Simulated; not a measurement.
# Collinear magnetic orders of Rb2MnF4, part 2 of 2

A self-consistent run ends on one state, which hangs on the start. Several orders of Rb2MnF4 are therefore started and their energies compared.

Plane-wave spin-polarised DFT; first run at PBEsol with U = 4 eV on Mn d; each input names its own settings.

So far, largest site moment (μB): step 2 (order 1, typed as ferro +) 4.20; step 3 (start 2: antiferro q=(0,0,1/2) +−) 4.19.

### Step 4. Run 3 (antiferro q=(0,1/2,0) +−)

Level of this step: PBEsol with U = 4 eV on Mn d; plane-wave spin-polarised DFT, collinear, default PAW files, self-consistent single point.

The density is converged from the given moments; the state reached depends on that start.

To compare like with like, the orbital state of the lowest run so far is carried over.

The cell is doubled to 14 atoms to hold this order.

This run holds the same structure in another cell (b 7.498 → 14.996 Å, c 14.996 → 7.498 Å).

input.yaml reads:

```yaml
crystal:
  lattice:
    - [-2.1, 2.1, 6.885]
    - [4.2, -4.2, 13.77]
    - [2.1, 2.1, -6.885]
  atoms:
    - { symbol: Rb, position: [0.35368921, 0.176844605, 0.0] }
    - { symbol: Rb, position: [0.35368921, 0.676844605, 0.0] }
    - { symbol: Rb, position: [0.64631079, 0.323155395, 0.0] }
    - { symbol: Rb, position: [0.64631079, 0.823155395, 0.0] }
    - { symbol: Mn, position: [0.0, 0.0, 0.0], spin: 4.5 }
    - { symbol: Mn, position: [0.0, 0.5, 0.0], spin: -4.5 }
    - { symbol: F, position: [0.15274669, 0.076373345, 0.0] }
    - { symbol: F, position: [0.15274669, 0.576373345, 0.0] }
    - { symbol: F, position: [0.84725331, 0.423626655, 0.0] }
    - { symbol: F, position: [0.84725331, 0.923626655, 0.0] }
    - { symbol: F, position: [0.5, 0.0, 0.5] }
    - { symbol: F, position: [0.5, 0.5, 0.5] }
    - { symbol: F, position: [0.0, 0.25, 0.5] }
    - { symbol: F, position: [0.0, 0.75, 0.5] }
magnetization:
  spin_polarized: true
kpoints:
  mp_grid: { grid: [8, 4, 8] }
hamiltonian:
  xc: pbesol
  hubbard:
    occupation_matrices:
      a2_more:
        matrix:
          - [0.9957, 0.0, 0.0, 0.0, 0.0]
          - [0.0, 0.998, 0.0, 0.0, 0.0]
          - [0.0, 0.0, 0.998, 0.0, 0.0]
          - [0.0, 0.0, 0.0, 0.9945, 0.0]
          - [0.0, 0.0, 0.0, 0.0, 0.998]
      a2_less:
        matrix:
          - [0.0886, 0.0, 0.0, 0.0, 0.0]
          - [0.0, 0.0296, 0.0, 0.0, 0.0]
          - [0.0, 0.0, 0.0296, 0.0, 0.0]
          - [0.0, 0.0, 0.0, 0.0842, 0.0]
          - [0.0, 0.0, 0.0, 0.0, 0.028]
    sites:
      - { site: 4, l: d, u_eff: 4.0, starting_ns: [{ spin: up, occupation_matrix: a2_more }, { spin: down, occupation_matrix: a2_less }] }
      - { site: 5, l: d, u_eff: 4.0, starting_ns: [{ spin: up, occupation_matrix: a2_less }, { spin: down, occupation_matrix: a2_more }] }
    projectors: ortho-atomic
scf:
  occupations: { method: fermi_dirac, width: 0.1 }
  lower_state_search: "off"
checkpoint:
  write: ground.run
  compress: false
  write_wavefunctions: false
  write_every: 100000
```

Launch:

```sh
> dft run input.yaml --threads 4 --pin off --max-ram 15360MiB --backend cpu --events-out ev --progress --plain --runs-dir out
```

Numbers of over 12 decimals in the logs are rounded to 6 here.

The log of the run:

```text
[...]
Crystal: 14 atoms, lattice volume = 242.903 Å³
Basis set: ecut = 420 eV, 4699 PW (Γ), FFT grids on a1+a3, a2+2a3, a3
Bands: 80, of which v1, the nominal top of the filled ones, is band 61 counted from 1 (60 counted from 0)
Symmetry: 4 space group operations
[...]
k-points: 78 of 256
[...]
Starting moments: Σ|m| = 9 μB on 2 of 14 sites
[...]
Free energy (F): -27021.393767 eV
[...]
Internal energy: -27021.393767 eV  (E = F + TS)
E sigma→0 (E₀):  -27021.393767 eV
Entropy (-TS):   -0.000000 eV (-0.000 meV/atom)
Fermi energy:    7.208473 eV
[...]
--- Specified on-site occupations, and those of the state reported ---
  electrons in the specified blocks: 10.4884 specified, 10.4841 found
[...]
Occupation matrices written to <dir>
[key lines of the parts left out:]
SCF converged after 13 iterations
Magnetization: 0.0000 μB (61.0000 up, 61.0000 down)
```

Elapsed: 49 s, on 4 threads of Arm Neoverse V2, shared host; peak memory 2.3 GiB; 3.2 min of CPU time.

Site moment by atom:

| atom | site moment (μB) |
| --- | --- |
| Rb1 | 0.00 |
| Rb2 | 0.00 |
| Rb3 | 0.00 |
| Rb4 | 0.00 |
| Mn5 | 4.20 |
| Mn6 | -4.20 |
| F7 | 0.03 |
| F8 | -0.03 |
| F9 | -0.03 |
| F10 | 0.03 |
| F11 | 0.05 |
| F12 | -0.05 |
| F13 | 0.00 |
| F14 | 0.00 |

The run ends antiferromagnetic, with moments up to 4.20 μB, 1.50 meV an atom below the first run in free energy.

### Step 5. Start 4: ferro +

An open shell under U can end in several orbital states, so this order is run again from the occupation matrices of the lowest run so far.

input.yaml reads:

```yaml
crystal:
  lattice:
    - [-2.1, 2.1, 6.885]
    - [2.1, -2.1, 6.885]
    - [2.1, 2.1, -6.885]
  atoms:
    - { symbol: Rb, position: [0.35368921, 0.35368921, 0.0] }
    - { symbol: Rb, position: [0.64631079, 0.64631079, 0.0] }
    - { symbol: Mn, position: [0.0, 0.0, 0.0], spin: 4.5 }
    - { symbol: F, position: [0.15274669, 0.15274669, 0.0] }
    - { symbol: F, position: [0.84725331, 0.84725331, 0.0] }
    - { symbol: F, position: [0.5, 0.0, 0.5] }
    - { symbol: F, position: [0.0, 0.5, 0.5] }
magnetization:
  spin_polarized: true
kpoints:
  mp_grid: { grid: [8, 8, 8] }
hamiltonian:
  xc: pbesol
  hubbard:
    occupation_matrices:
      a2_more:
        matrix:
          - [0.9957, 0.0, 0.0, 0.0, 0.0]
          - [0.0, 0.998, 0.0, 0.0, 0.0]
          - [0.0, 0.0, 0.998, 0.0, 0.0]
          - [0.0, 0.0, 0.0, 0.9945, 0.0]
          - [0.0, 0.0, 0.0, 0.0, 0.998]
      a2_less:
        matrix:
          - [0.0886, 0.0, 0.0, 0.0, 0.0]
          - [0.0, 0.0296, 0.0, 0.0, 0.0]
          - [0.0, 0.0, 0.0296, 0.0, 0.0]
          - [0.0, 0.0, 0.0, 0.0842, 0.0]
          - [0.0, 0.0, 0.0, 0.0, 0.028]
    sites:
      - { site: 2, l: d, u_eff: 4.0, starting_ns: [{ spin: up, occupation_matrix: a2_more }, { spin: down, occupation_matrix: a2_less }] }
    projectors: ortho-atomic
scf:
  occupations: { method: fermi_dirac, width: 0.1 }
  lower_state_search: "off"
checkpoint:
  write: ground.run
  compress: false
  write_wavefunctions: false
  write_every: 100000
```

The log of the run:

```text
[...]
Crystal: 7 atoms, lattice volume = 121.451 Å³
Basis set: ecut = 420 eV, 2323 PW (Γ), FFT grids on a1+a3, a2+a3, a3
Bands: 40, of which v1, the nominal top of the filled ones, is band 31 counted from 1 (30 counted from 0)
Symmetry: 16 space group operations
[...]
k-points: 59 of 512
[...]
Starting moments: Σ|m| = 4.5 μB on 1 of 7 sites
[...]
Free energy (F): -13510.686416 eV
[...]
Internal energy: -13510.686416 eV  (E = F + TS)
E sigma→0 (E₀):  -13510.686416 eV
Entropy (-TS):   -0.000000 eV (-0.000 meV/atom)
Fermi energy:    7.264187 eV
[...]
--- Specified on-site occupations, and those of the state reported ---
  electrons in the specified blocks: 5.2442 specified, 5.2376 found
[...]
Occupation matrices written to <dir>
[key lines of the parts left out:]
SCF converged after 16 iterations
Magnetization: 5.0000 μB (33.0000 up, 28.0000 down)
```

Elapsed: 18 s, on 4 threads; peak memory 0.77 GiB.

The run ends ferromagnetic, with moments up to 4.20 μB.

It ends on the same state as the earlier run of this order.

### Step 6. Ranking

Lowest of the starts tried; no proof of the ground state. Ranking, by row:

| typed order | final state | order kept | energy over the lowest (meV an atom) | energy (meV a magnetic atom) | largest moment (μB) | net moment (μB a cell) | atoms |
| --- | --- | --- | --- | --- | --- | --- | --- |
| antiferro q=(0,0,1/2) +- | antiferromagnetic | yes | 0 | 0 | 4.189 | 0 | 14 |
| antiferro q=(0,1/2,0) +- | antiferromagnetic | yes | 1.358 | 9.506 | 4.196 | 0 | 14 |
| ferro + | ferromagnetic | yes | 2.853 | 19.97 | 4.204 | 5 | 7 |

### Step 7. Do the couplings give these energies?

Couplings from a run on the lowest state (constrained moments), for some of the shells:

| pair | distance (Å) | mean J (meV) | range within the shell (meV) |
| --- | --- | --- | --- |
| Mn–Mn | 4.20 | -2.69 | 0 |
| Mn–Mn | 5.94 | -0.0267 | 0 |
| Mn–Mn | 7.50 | 7.6e-4 | 0 |
| Mn–Mn | 8.40 | 0.0116 | 0 |
| Mn–Mn | 9.39 | 2.2e-4 | 0 |
| Mn–Mn | 9.57 | -4.5e-5 | 0 |

With E = −Σ J e·e over ordered pairs, summed pair by pair out to 11.26 Å, the orders cost (meV a magnetic atom):

| typed order | self-consistent | from the couplings |
| --- | --- | --- |
| antiferro q=(0,0,1/2) +- | 0.0 | 0.0 |
| antiferro q=(0,1/2,0) +- | 9.5 | 10.5 |
| ferro + | 20.0 | 21.5 |

### Step 8. Summary of results

```yaml
lowest_state_found: antiferromagnetic (typed antiferro q=(0,0,1/2) +−)
largest_site_moment_in_that_state: 4.19 μB
net_moment_a_cell_in_that_state: 0 μB
next_state: antiferromagnetic, 9.51 meV a magnetic atom higher
```

What this shows: Of the runs that finished, the antiferromagnetic state from the start «antiferro q=(0,0,1/2) +−» lies lowest, with moments up to 4.19 μB, 9.5 meV a magnetic atom below the next, another antiferromagnetic state. The moments on Mn change by no more than 1 % between the orders, so they keep their size. The couplings rank the orders as the self-consistent runs do; the largest miss is 1.51 meV, on an order at 20.0 meV.

To bear in mind: Only the starts of this study were tried, which is no proof of the ground state: further patterns and wavevectors are not in the ranking. The cell is a database entry; whether it is the phase that this substance takes at low temperature was not checked, so the results belong to this structure alone. The program's own search for lower states was off in the run that this rests on.

[Logs and program files are shortened in this print: banners, set-up blocks, solver, clock and traceback lines can be left out without a mark of their own.]

[Logs are printed without paths, hosts, clocks, repeated set-up lines and the standing remarks that a program may print on its own settings, such as how far it seeks lower states.]

[Hosts, paths, dates, database ids (printed as entryN), source tags and the programs' standing remarks are cut or masked in the printed files.]

[Where a cell is said to come from a database of computed structures, the database is the Materials Project.]
